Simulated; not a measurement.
## Monolayer T-SnS2, strain -1 %: surface electronic structure

Wanted: the bands by layer, the work function or ionisation potential, and valence spectra of monolayer T-SnS2, strain -1 %. Spin–orbit coupling is left out of the bands unless a step names it.

Method: DFT, PBEsol, plane-wave PAW, scalar-relativistic; PAW set soft_1.

## Step 1: The starting structure

The cell holds 3 atoms: 2 S and 1 Sn. Cell: a = 3.603 Å, b = 3.603 Å, c = 17.934 Å, α = 90.0°, β = 90.0°, γ = 120.0°. It derives from SnS2. How the cell was made: sheets cut from a layered crystal; 1 sheet; biaxial strain (%): -1. Regions: L1, 1 atom (1 S); L2, 1 atom (1 Sn); L3, 1 atom (1 S). Vacuum lies along c.

Structure file:

```cif
data_structure
_symmetry_space_group_name_H-M 'P 1'
_symmetry_Int_Tables_number 1
_cell_length_a 3.6026
_cell_length_b 3.6026
_cell_length_c 17.9340
_cell_angle_alpha 90.000
_cell_angle_beta 90.000
_cell_angle_gamma 120.000
_cell_volume 201.58
loop_
_atom_site_label
_atom_site_type_symbol
_atom_site_fract_x
_atom_site_fract_y
_atom_site_fract_z
_atom_site_occupancy
S1 S 0.33333 0.66667 0.58180 1
Sn2 Sn 0.00000 0.00000 0.50000 1
S3 S 0.66667 0.33333 0.41820 1
```

## Step 2: Relaxation

Levels and vacuum steps follow bond lengths, so the atoms are relaxed first. A dispersion term is on.

input.yaml reads:

```yaml
crystal:
  lattice:
    - [3.60261, 0.0, 0.0]
    - [-1.801305, 3.1199517796, 0.0]
    - [0.0, 0.0, 17.934]
  atoms:
    - { symbol: S, position: [0.333333333, 0.666666667, 0.581799933] }
    - { symbol: Sn, position: [0.0, 0.0, 0.5] }
    - { symbol: S, position: [0.666666667, 0.333333333, 0.418200067] }
kpoints:
  mp_grid: { grid: [6, 6, 1] }
scf:
  occupations: { method: fermi_dirac, width: 0.02 }
  n_extra_bands: 8
hamiltonian:
  xc: pbesol
  pseudopotentials: { kind: paw, paw: { folder: soft_1 }, xc_functional: pbe }
  dispersion: d3bj
output:
  forces: true
  write_potential: true
  volumetric_format: []
relax:
  f_tol: 0.03
  max_steps: 45
```

Run with:

```sh
$ dft run input.yaml --threads 4 --pin off --max-ram 11264MiB --backend cpu --events-out ev --progress --plain --runs-dir out
```

Numbers of over 12 decimals in the logs are rounded to 6 here.

The log of the run:

```text
scf.n_extra_bands = 8 over 13 filled bands (N_el = 26.0): the run solves 21 bands
Engine: dft, x86_64-unknown-linux-gnu
Pseudopotentials: kind: paw
Pseudopotential: S, paw, valence charge 6, recommended cutoff 420 eV (normal), soft_1/S.paw
Pseudopotential: Sn, paw, valence charge 14, recommended cutoff 420 eV (normal), soft_1/Sn.paw
Functional definition: PBEsol
  exchange = pbesol_x
  correlation = pbesol_c
Crystal: 3 atoms, lattice volume = 201.578 Å³
Basis set: ecut = 420 eV, 3887 PW (Γ), exchange–correlation on 50×50×240 points (8 copies of the dense FFT grid, shifted against one another)
Bands: 21, of which v1, the nominal top of the filled ones, is band 13 counted from 1 (12 counted from 0)
Symmetry: 12 space group operations
Space group: P-3m1 (ITA 164), of the structure as read, at distance tolerance 5.9e-5 Å
k-points: 7 of 36
Non-local potential: S, projectors of the file, l = 0: 2, l = 1: 2, l = 2: 1
Non-local potential: Sn, projectors of the file, l = 0: 2, l = 1: 2, l = 2: 2, l = 3: 1
PAW form: soft (Blöchl's): semilocal exchange-correlation on the pseudo side does not see the compensation charge
PAW frozen core: S, regenerated for the run's functional, and the local potential with it (the file was generated under x = pbe(κ = 0.804, μ = 0.219515), c = pbe(β = 0.066725))
PAW frozen core: Sn, regenerated for the run's functional, and the local potential with it (the file was generated under x = pbe(κ = 0.804, μ = 0.219515), c = pbe(β = 0.066725))
PAW one-centre angular grid: S, 110 points (default); XC on 64 Gauss nodes
PAW one-centre angular grid: Sn, 590 points (default); XC on 64 Gauss nodes
Initial density: superposition of atomic densities (neutral atoms: chi_scale 0, normalization atom)
Initial wavefunctions: pseudopotential atomic-orbital guess
Functional: x = pbesol(κ = 0.804, μ = 0.123457), c = pbesol(β = 0.046)
SCF iter   1: F=—  HF=-7721.889644 eV  |F-HF|=—  |Δ(HF+E_count)|=         —  Δρ=2.29e-2  dr2=1.55e0  ethr=3.10e-3  ⟨swp⟩=9.4  Hψ=1066  notcnv=0
preconditioner: auto → none  [insulator: Δε(μ)=2.051 eV  Ē_g=17.367 eV  σ=0.020 eV  W_gap=1.00  n_scr=10 (ndim 8)  ℏωp=13.3 eV  f_vac=0.632  D(μ)=0.00/eV (n_scr^D=0)  ε∞_Penn≈1.6]
SCF iter   2: F=—  HF=-7721.478020 eV  |F-HF|=—  |Δ(HF+E_count)|=   4.12e-1  Δρ=1.04e-2  dr2=3.04e-1  ethr=3.10e-3  ⟨swp⟩=4.0  Hψ=389  notcnv=0  defer=22
SCF iter   3: F=—  HF=-7721.418729 eV  |F-HF|=—  |Δ(HF+E_count)|=   5.93e-2  Δρ=5.12e-3  dr2=6.40e-2  ethr=1.17e-3  ⟨swp⟩=3.9  Hψ=279  notcnv=0  defer=22
SCF iter   4: F=—  HF=-7721.407555 eV  |F-HF|=—  |Δ(HF+E_count)|=   1.12e-2  Δρ=2.32e-3  dr2=7.28e-3  ethr=2.46e-4  ⟨swp⟩=2.7  Hψ=219  notcnv=0  defer=22
SCF iter   5: F=—  HF=-7721.406760 eV  |F-HF|=—  |Δ(HF+E_count)|=   7.95e-4  Δρ=5.52e-4  dr2=4.43e-4  ethr=2.80e-5  ⟨swp⟩=2.1  Hψ=197  notcnv=0  defer=22
SCF iter   6: F=-7721.406757 eV  HF=-7721.406755 eV  |F-HF|=1.71e-6  |Δ(HF+E_count)|=   5.05e-6  Δρ=7.14e-5  dr2=6.35e-6  ethr=8.65e-8  ⟨swp⟩=12.3  Hψ=1260  notcnv=0
SCF 1 converged in 6 iterations: F = -7721.406757 eV  dr2 = 6.35e-6
  greatest PAW one-centre occupation: 0.994 electrons in one spin orbital (limit 2), on the Sn atom at site 1 (counted from 0), in its partial waves of l = 2
relax step   1: F+E_penalty+E_count = -7721.40675690 eV  Δ(F+E_penalty+E_count) = +0.000e0 eV  max|allowed force component| = 2.216e-1 eV/Å  Δτ_max = 0.0000 Å  (6 SCF iters, dr2 threshold 2.25e-5 eV, accepted)
Initial density: handed on by an earlier stage of this run
Initial wavefunctions: those handed on with the density
iter 1 solved again at ethr=1.34e-5 eV; its pass at ethr=3.10e-3 eV (dr2=3.47e-3 eV) is discarded
SCF iter   1: F=—  HF=-7721.407698 eV  |F-HF|=—  |Δ(HF+E_count)|=         —  Δρ=1.20e-3  dr2=3.51e-3  ethr=1.34e-5  ⟨swp⟩=3.1  Hψ=667  notcnv=0  defer=20
preconditioner: auto → none  [insulator: Δε(μ)=1.454 eV  Ē_g=17.566 eV  σ=0.020 eV  W_gap=1.00  n_scr=10 (ndim 8)  ℏωp=13.3 eV  f_vac=0.637  D(μ)=0.00/eV (n_scr^D=0)  ε∞_Penn≈1.6]
SCF iter   2: F=—  HF=-7721.406693 eV  |F-HF|=—  |Δ(HF+E_count)|=   1.01e-3  Δρ=4.79e-4  dr2=7.23e-4  ethr=1.34e-5  ⟨swp⟩=2.3  Hψ=202  notcnv=0  defer=20
SCF iter   3: F=—  HF=-7721.406636 eV  |F-HF|=—  |Δ(HF+E_count)|=   5.73e-5  Δρ=2.77e-4  dr2=3.55e-4  ethr=2.78e-6  ⟨swp⟩=2.4  Hψ=209  notcnv=0  defer=20
SCF iter   4: F=—  HF=-7721.406555 eV  |F-HF|=—  |Δ(HF+E_count)|=   8.03e-5  Δρ=7.47e-5  dr2=5.65e-6  ethr=1.36e-6  ⟨swp⟩=2.0  Hψ=158  notcnv=0  defer=20
SCF iter   5: F=-7721.406556 eV  HF=-7721.406556 eV  |F-HF|=6.36e-8  |Δ(HF+E_count)|=   3.58e-7  Δρ=2.54e-5  dr2=6.58e-7  ethr=1.18e-8  ⟨swp⟩=12.9  Hψ=1077  notcnv=0
SCF 2 converged in 5 iterations: F = -7721.406556 eV  dr2 = 6.58e-7
relax step   2: F+E_penalty+E_count = -7721.40655565 eV  Δ(F+E_penalty+E_count) = +2.013e-4 eV  max|allowed force component| = 2.229e-1 eV/Å  Δτ_max = 0.0383 Å  (5 SCF iters, dr2 threshold 3.07e-6 eV, rejected (line search))
SCF iter   1: F=—  HF=-7721.411169 eV  |F-HF|=—  |Δ(HF+E_count)|=         —  Δρ=6.22e-4  dr2=9.41e-4  ethr=3.64e-5  ⟨swp⟩=4.7  Hψ=460  notcnv=0  defer=20
preconditioner: auto → none  [insulator: Δε(μ)=1.513 eV  Ē_g=17.619 eV  σ=0.020 eV  W_gap=1.00  n_scr=10 (ndim 8)  ℏωp=13.3 eV  f_vac=0.640  D(μ)=0.00/eV (n_scr^D=0)  ε∞_Penn≈1.6]
SCF iter   2: F=—  HF=-7721.410906 eV  |F-HF|=—  |Δ(HF+E_count)|=   2.63e-4  Δρ=2.41e-4  dr2=1.62e-4  ethr=3.62e-6  ⟨swp⟩=2.6  Hψ=262  notcnv=0  defer=20
SCF iter   3: F=—  HF=-7721.410879 eV  |F-HF|=—  |Δ(HF+E_count)|=   2.75e-5  Δρ=1.35e-4  dr2=7.77e-5  ethr=6.25e-7  ⟨swp⟩=2.7  Hψ=197  notcnv=0  defer=20
SCF iter   4: F=—  HF=-7721.410907 eV  |F-HF|=—  |Δ(HF+E_count)|=   2.81e-5  Δρ=3.56e-5  dr2=1.50e-6  ethr=2.99e-7  ⟨swp⟩=2.0  Hψ=156  notcnv=0  defer=20
SCF iter   5: F=—  HF=-7721.410907 eV  |F-HF|=—  |Δ(HF+E_count)|=   2.40e-7  Δρ=1.19e-5  dr2=1.49e-7  ethr=5.76e-9  ⟨swp⟩=2.0  Hψ=183  notcnv=0  defer=20
SCF iter   6: F=-7721.410907 eV  HF=-7721.410907 eV  |F-HF|=1.51e-9  |Δ(HF+E_count)|=   1.15e-9  Δρ=9.74e-7  dr2=2.51e-9  ethr=3.85e-10  ⟨swp⟩=11.0  Hψ=912  notcnv=0
SCF 3 converged in 6 iterations: F = -7721.410907 eV  dr2 = 2.51e-9
relax step   3: F+E_penalty+E_count = -7721.41090712 eV  Δ(F+E_penalty+E_count) = -4.150e-3 eV  max|allowed force component| = 4.950e-3 eV/Å  Δτ_max = 0.0184 Å  (6 SCF iters, accepted)
NSCF: frozen V_eff on 7 k-points
the band table was solved once a step of the walk had ended and its energy, with any forces and stress, was formed, with the checks that follow a solve (1253 applications of the Hamiltonian). They found nothing against the state; the energy, forces and stress were not computed again (output.eigenvalues in the input reference)
SCF converged after 6 iterations
Free energy (F): -7721.410907 eV
Harris-Foulkes:  -7721.410907 eV  (|F-HF|=1.51e-9)
Internal energy: -7721.410907 eV  (E = F + TS)
E sigma→0 (E₀):  -7721.410907 eV
Fermi energy:    -1.512423 eV
--- Per-component energies (eV) ---
  E_band       = -344.622102
  E_kinetic    = 380.201311
  E_local      = -11165.825637  (includes V_loc(G=0)·N_el)
  E_nonlocal   = 216.906777
  E_hartree    = 5407.672933
  E_xc         = -299.947273
  E_vxc        = -244.704809  (∫ρ·V_xc dr)
  E_paw        = -5483.079072  (= ΣΔE_a)
  E_vpaw       = -346.543816  (= ΣTr[D̂ρ^β])
  E_aug_tail   = 0.000296  (compensation charges beyond the density's cutoff)
  E_ewald      = 3222.804088
  E_disp       = -0.553069  (pairwise vdW)
  E_core_change = 0.408738  (= ΣΔE_core)
  E_smearing   = -0.000000  (= −TS)
  E_closure    = 0.000000  (closes the sum)
  Σ components = -7721.410907   (vs F -7721.410907, Δ=0.00e0)
--- Forces (eV/Å), atoms counted from 1 ---
  atom   1  S      0.00000000     0.00000000     0.00494979
  atom   2  Sn     0.00000000     0.00000000     0.00000000
  atom   3  S     -0.00000000    -0.00000000    -0.00494979
  max |Σ_I F_I| component: 1.73e-18 eV/Å
--- Band table (eV; the first three rows and the last of 7) ---
  k-point 0: bands = [... 9 lower, -2.7485, -2.7485, -2.3423, -2.3423, 0.3181, 1.5544, 3.2092, 3.2092, ... 4 higher]
  k-point 1: bands = [... 9 lower, -3.4417, -3.4296, -3.1826, -2.2769, 0.8112, 2.4239, 3.3992, 3.8182, ... 4 higher]
  k-point 2: bands = [... 9 lower, -4.5128, -4.2645, -2.9396, -2.4647, -0.2095, 2.6035, 3.7534, 4.3575, ... 4 higher]
  k-point 6: bands = [... 9 lower, -6.0642, -5.6671, -3.0729, -3.0729, 0.3721, 3.7091, 3.7091, 5.3535, ... 4 higher]
--- Relaxed structure (3 steps of the walk, 2 accepted, 0 SCFs on fresh bases) ---
  F+E_penalty+E_count = -7721.41090712 eV   max|allowed force component| = 4.950e-3 eV/Å
  atoms:
    - { symbol: S, position: [0.333333, 0.666667, 0.582827] }
    - { symbol: Sn, position: [0, 0, 0.5] }
    - { symbol: S, position: [0.666667, 0.333333, 0.417173] }
```

Run time: 1.3 s. Hardware: 4 threads of Intel Xeon Platinum 8375C at 2.90GHz (Ice Lake), shared host; peak memory 0.5 GiB.

The steps of the relaxation:

```csv
step,energy less that of the first step (eV),largest force component (eV/Å)
1,0.0000,0.2216
2,0.0002,0.2229
3,-0.0042,0.0050
```

Relaxation step 2 was tried and not accepted.

Forces are held to the 12 operations that the run works with; a distortion that breaks them can't arise in this run.

The atoms that moved most (Å):

| atom | dx | dy | dz | length |
| --- | --- | --- | --- | --- |
| S1 | 0.000 | 0.000 | 0.018 | 0.018 |
| S3 | 0.000 | 0.000 | -0.018 | 0.018 |

The relaxed structure:

```xyz
3
Lattice="3.6026 0.0000 0.0000 -1.8013 3.1200 0.0000 0.0000 0.0000 17.9340" Properties=species:S:1:pos:R:3
S     0.0000    2.0800   10.4524
Sn    0.0000    0.0000    8.9670
S     1.8013    1.0400    7.4816
```

A gap read on the k-mesh alone can miss the band edges.

This step gave:

* free energy: -7721.4109 eV
* Fermi energy: -1.512 eV
* symmetry operations: 12
* gap on the k-mesh: 1.515 eV
* ionisation potential, upper face: 6.668 eV
* upper vacuum level less the lowest empty level (Kohn–Sham affinity): 5.153 eV
* ionisation potential, lower face: 6.668 eV

The relaxation ends 1.4 meV an atom lower, with a largest force component of 0.0050 eV/Å.

## Step 3: Bands by layer

The main run: bands along the zone's path, the projected DOS and the planar potential.

input.yaml reads:

```yaml
crystal:
  lattice:
    - [3.6026099998, 0.0, 0.0]
    - [-1.8013049999, 3.1199517798, 0.0]
    - [0.0, 0.0, 17.934]
  atoms:
    - { symbol: S, position: [0.3333333333, 0.6666666667, 0.5828266859] }
    - { symbol: Sn, position: [0.0, 0.0, 0.5] }
    - { symbol: S, position: [0.6666666667, 0.3333333333, 0.4171733141] }
kpoints:
  mp_grid: { grid: [12, 12, 1] }
scf:
  occupations: { method: fermi_dirac, width: 0.02 }
  n_extra_bands: 8
hamiltonian:
  xc: pbesol
  pseudopotentials: { kind: paw, paw: { folder: soft_1 }, xc_functional: pbe }
output:
  forces: true
  write_potential: true
  volumetric_format: []
  dos:
    projected: true
    de: 0.05
    e_range: [-30, 12]
    method: { smearing: { sigma: 0.12, scheme: gaussian } }
  eigenstates:
    kpoints:
      - [0.33333333, 0.33333333, 0.0]
      - [0.31666667, 0.31666667, 0.0]
      - [0.3, 0.3, 0.0]
      - [0.28333333, 0.28333333, 0.0]
      - [0.26666667, 0.26666667, 0.0]
      - [0.25, 0.25, 0.0]
      # [... 40 more points ...]
      - [0.36666667, 0.26666667, 0.0]
      - [0.35, 0.3, 0.0]
    e_range: [-8.0, 6.0]
    unfold:
      supercell_matrix: [[1, 0, 0], [0, 1, 0], [0, 0, 1]]
      layers:
        axis: 3
        edges: [0.194133, 0.43788, 0.466544, 0.533456, 0.56212, 0.805867]
```

The log of the run:

```text
[...]
Crystal: 3 atoms, lattice volume = 201.578 Å³
Basis set: ecut = 420 eV, 3887 PW (Γ), exchange–correlation on 50×50×240 points (8 copies of the dense FFT grid, shifted against one another)
Bands: 21, of which v1, the nominal top of the filled ones, is band 13 counted from 1 (12 counted from 0)
Symmetry: 12 space group operations
[...]
k-points: 19 of 144
[...]
SCF iter   1: F=—  HF=-7721.338401 eV  |F-HF|=—  |Δ(HF+E_count)|=         —  Δρ=2.26e-2  dr2=1.54e0  ethr=3.10e-3  ⟨swp⟩=9.6  Hψ=2930  notcnv=0
[...]
SCF iter   8: F=-7720.865816 eV  HF=-7720.865816 eV  |F-HF|=4.21e-9  |Δ(HF+E_count)|=   1.67e-7  Δρ=1.84e-6  dr2=5.56e-9  ethr=3.85e-10  ⟨swp⟩=21.6  Hψ=3940  notcnv=0
SCF 1 converged in 8 iterations: F = -7720.865816 eV  dr2 = 5.56e-9
[...]
NSCF: frozen V_eff on 48 k-points
SCF converged after 8 iterations
Free energy (F): -7720.865816 eV
[...]
Internal energy: -7720.865816 eV  (E = F + TS)
E sigma→0 (E₀):  -7720.865816 eV
Fermi energy:    -1.509571 eV
[...]
--- Forces (eV/Å), atoms counted from 1 ---
  atom   1  S      0.00000000     0.00000000     0.04765493
  atom   2  Sn    -0.00000000     0.00000000     0.00000000
  atom   3  S      0.00000000    -0.00000000    -0.04765493
  max |Σ_I F_I| component: 6.94e-18 eV/Å
--- Band table (eV; the first three rows and the last of 19) ---
  k-point 0: bands = [... 9 lower, -2.7523, -2.7523, -2.3464, -2.3464, 0.3157, 1.5526, 3.2076, 3.2076, ... 4 higher]
  k-point 1: bands = [... 9 lower, -3.2745, -2.9887, -2.6838, -2.2842, 0.6262, 1.9823, 3.0341, 3.3910, ... 4 higher]
  k-point 2: bands = [... 9 lower, -3.4454, -3.4331, -3.1860, -2.2811, 0.8085, 2.4220, 3.3971, 3.8164, ... 4 higher]
  k-point 18: bands = [... 9 lower, -6.0671, -5.6700, -3.0765, -3.0765, 0.3692, 3.7067, 3.7067, 5.3514, ... 4 higher]
```

Elapsed: 2.8 s, on 4 threads; peak memory 0.53 GiB; 10 s of CPU time.

Reading the cycles: dr2 is the Hartree energy of the density residual (eV), the measure of convergence; HF is the Harris–Foulkes estimate of the energy, which meets the free energy F at convergence.

Numbers from this step:

```yaml
free_energy: -7720.8658 eV
fermi_energy: -1.510 eV
gap_on_the_k_mesh: 1.517 eV
zero_of_energy: valence-band maximum
share_of_occupied_states_in_no_projected_shell: 0.0057 of the occupied states in the window
ionisation_potential_upper_face: 6.672 eV
upper_vacuum_level_less_the_lowest_empty_level_kohn_sham_affinity: 5.156 eV
ionisation_potential_lower_face: 6.672 eV
```

A(k,E), total over k along the path and E. Zero: valence-band maximum.

Ten even steps from '_' (0.02 eV⁻¹) to '@' (3.58 eV⁻¹), each cell a mean:
```
##**==--::==**++--====------====++--------====++==::++######
____....::::::==**====++**++==--..........______..--..______
________________..--::______..------::::----------__________
____________________::------::______________________________
______________..::..____..____..____________________________
--------------::::::----::----------..________________..::--
....____________________..__________::--..________..--::....
________________________________________::--------::________
____________________________________________________________
________________________..__________________________________
____....::::....--++##%%@@%%++==------====------::..________
##**==::::--++####++**@@##@@@@%%================++####****##
....------====--::++##------++++%%++..________________......
________----____====__________::..--****==--::::....________
____::--..__::**--______________--..__::--++++++**++==::____
--==::::--==++::__________________--::____________::----==--
%%**==------..______________________::--..____________--**%%
....--::..______________________________----::..::::----::..
________________..::::::::::::::..__________..::::..________
____________----::..............::----______________________
________::--__________________________--::__________________
__..----..______________________________..----------::....__
```
Columns: k along the path (Å⁻¹) from 0 to 2.75; rows upwards: E (eV) from -6.93 to 6.10.

A(k,E), top over k along the path and E. Zero: valence-band maximum.

Ten even steps from '0' (0.01 eV⁻¹) to '9' (1.22 eV⁻¹), each cell a mean:
```
543223542222222342223344324555
000111134323332200110000021000
000000000210001222122222200000
000000000012121000000000000000
000000011100000000000000000000
333333221122122222100000000123
110000000000100000221000013211
000000000000000000002322320000
000000000000000000000000000000
000000000000100000000000000000
001122113578985444444444310000
764223577568788743334444577667
113344432463224574100000000111
000032003300000213653222100000
002310143000000021023444543200
232223410000000002100000012232
753223000000000000120000000257
012210000000000000002221123310
000000001222222210000011110000
000000222111111112200000000000
000012000000000000021000000000
001100000000000000000221111000
```
Columns: k along the path (Å⁻¹) from 0 to 2.75; rows upwards: E (eV) from -6.93 to 6.10.

A(k,E), middle over k along the path and E. Zero: valence-band maximum.

Ten even steps from '0' (0.00 eV⁻¹) to '9' (0.86 eV⁻¹), each cell a mean:
```
986436753564345763333445426999
001233357568996411110000021000
000000001320001332222222200000
000000000013232000000000000000
000000011100100100000000000000
222333322222223233100000000122
100000000000100000231000013211
000000000000000000002333320000
000000000000000000000000000000
000000000000000000000000000000
000011001223432110011100000000
332111222234344422222222233333
001111211341113343100000000000
000011003300000211443222100000
001100253000000021012455543100
121344510000000002100000013221
765332000000000000231000000367
112210000000000000002211122211
000000001233333320000011100000
000000343211111124410000000000
000034100000000000043000000000
124520000000000000001444443211
```
Columns: k along the path (Å⁻¹) from 0 to 2.75; rows upwards: E (eV) from -6.93 to 6.10.

Peaks of A(k,E) at the labelled points: for each region the eleven nearest the zero at most, each over 6 % of that point's highest, and the highest may be left out; weight and spread sum the levels within three half widths or 0.3 eV, so near peaks share levels. Peaks of the spectral function, the first 40 of 60 rows:

```csv
point,weight on,E (eV),A (1/eV),weight near the peak,rms spread of levels (eV)
K,total,-3.79,6.561,2,0
K,total,-3.39,3.575,1,0
K,total,-0.79,6.352,2,0
K,total,2.65,3.196,1,0
K,total,5.99,6.363,2,0
K,top,-3.79,1.762,0.533,0
K,top,-3.39,1.161,0.332,0
K,top,-0.79,2.15,0.677,0
K,top,2.65,1.095,0.343,0
K,top,5.99,1.666,0.523,0
K,middle,-3.79,1.615,0.503,0
K,middle,-3.41,0.31,0.066,0
K,middle,-0.79,0.812,0.255,0
K,middle,2.65,0.682,0.213,0
K,middle,5.99,2.082,0.655,0
Γ,total,-5.13,3.163,1,0
Γ,total,-1.07,3.426,1,0
Γ,total,-0.47,6.827,2,0
Γ,total,-0.07,6.773,2,0
Γ,total,2.59,3.226,1,0
Γ,total,3.83,3.245,1,0
Γ,total,5.49,6.464,2,0
Γ,top,-5.13,0.958,0.303,0
Γ,top,-1.07,1.084,0.316,0
Γ,top,-0.47,2.204,0.643,0
Γ,top,-0.07,2.336,0.693,0
Γ,top,2.59,0.697,0.215,0
Γ,top,3.83,0.704,0.217,0
Γ,top,5.49,1.178,0.361,0
Γ,middle,-5.13,0.919,0.291,0
Γ,middle,-1.07,0.428,0.126,0
Γ,middle,-0.47,0.767,0.227,0
Γ,middle,-0.07,0.626,0.182,0
Γ,middle,2.59,0.681,0.212,0
Γ,middle,3.83,0.668,0.205,0
Γ,middle,5.49,2.482,0.778,0
M,total,-6.91,3.187,1,0
M,total,-4.63,3.191,1,0
M,total,-2.27,5.495,2,0.04
M,total,-0.65,3.451,1,0
```

[end of part 1 of 2]

[Logs are printed without paths, hosts, clocks, repeated set-up lines and the standing remarks that a program may print on its own settings, such as how far it seeks lower states.]

[Hosts, paths, dates, database ids (printed as entryN), source tags and the programs' standing remarks are cut or masked in the printed files.]

[Maps of the electrostatic potential energy from the program leave out the sawtooth potential of an applied field or a dipole correction, so their vacuum need not be flat; work functions include it.]
